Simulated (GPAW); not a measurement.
An input for GPAW 26.7.0 (TiO2 (Rutile)):

```python
import json
import numpy as np
from gpaw.mpi import world
from gpaw.response.g0w0 import G0W0

gw = G0W0('full.gpw',
    filename='gw',
    kpts=[0],
    bands=(22, 26),
    ecut=np.float64(126.612),
    integrate_gamma='WS',
    ppa=True,
    ecut_extrapolation=True)
gw.calculate()
res = {mode: {k: v for k, v in r.items() if k != 'sigma_eskwn'}
       for mode, r in gw.all_results.items()}

if world.rank == 0:
    with open('result.json', 'w') as f:
        json.dump(res, f, default=lambda x: x.tolist())
```

```sh
mpirun -n 4 gpaw python run.py
```

The stored states that it reads are on a 4×4×4 mesh. Symmetry: P4_2/mnm, No. 136, tetragonal system. The conventional cell has a = 4.684 Å, b = 4.684 Å, c = 2.957 Å, α = 90.00°, β = 90.00°, γ = 90.00°. Nearest to Ti lie 6 O at 1.96 to 2.02 Å. Nearest to O lie 3 Ti at 1.96 to 2.02 Å. Farther neighbours and most contacts between anions are not listed.

Q: Estimate wall time and host memory on 4 MPI ranks of Arm Neoverse V1, shared host.

It took 5.7 min; on shared hardware allow 2.8 min to 11 min. Peak host memory was 1.7 GiB.

The screening grows as filled bands × empty bands × pairs of k points, times the square of the screening basis for the matrix.

[Paths, hosts, dates, memory and timing lines, banners, echoed tables and standing remarks are left out of the program output.]

[Logs are printed without paths, hosts, clocks, repeated set-up lines and the standing remarks that a program may print on its own settings, such as how far it seeks lower states.]

[Runs of the session that timed out or met a known fault of the program may be left out.]

[Hosts, paths, dates, database ids (printed as entryN), source tags and the programs' standing remarks are cut or masked in the printed files.]
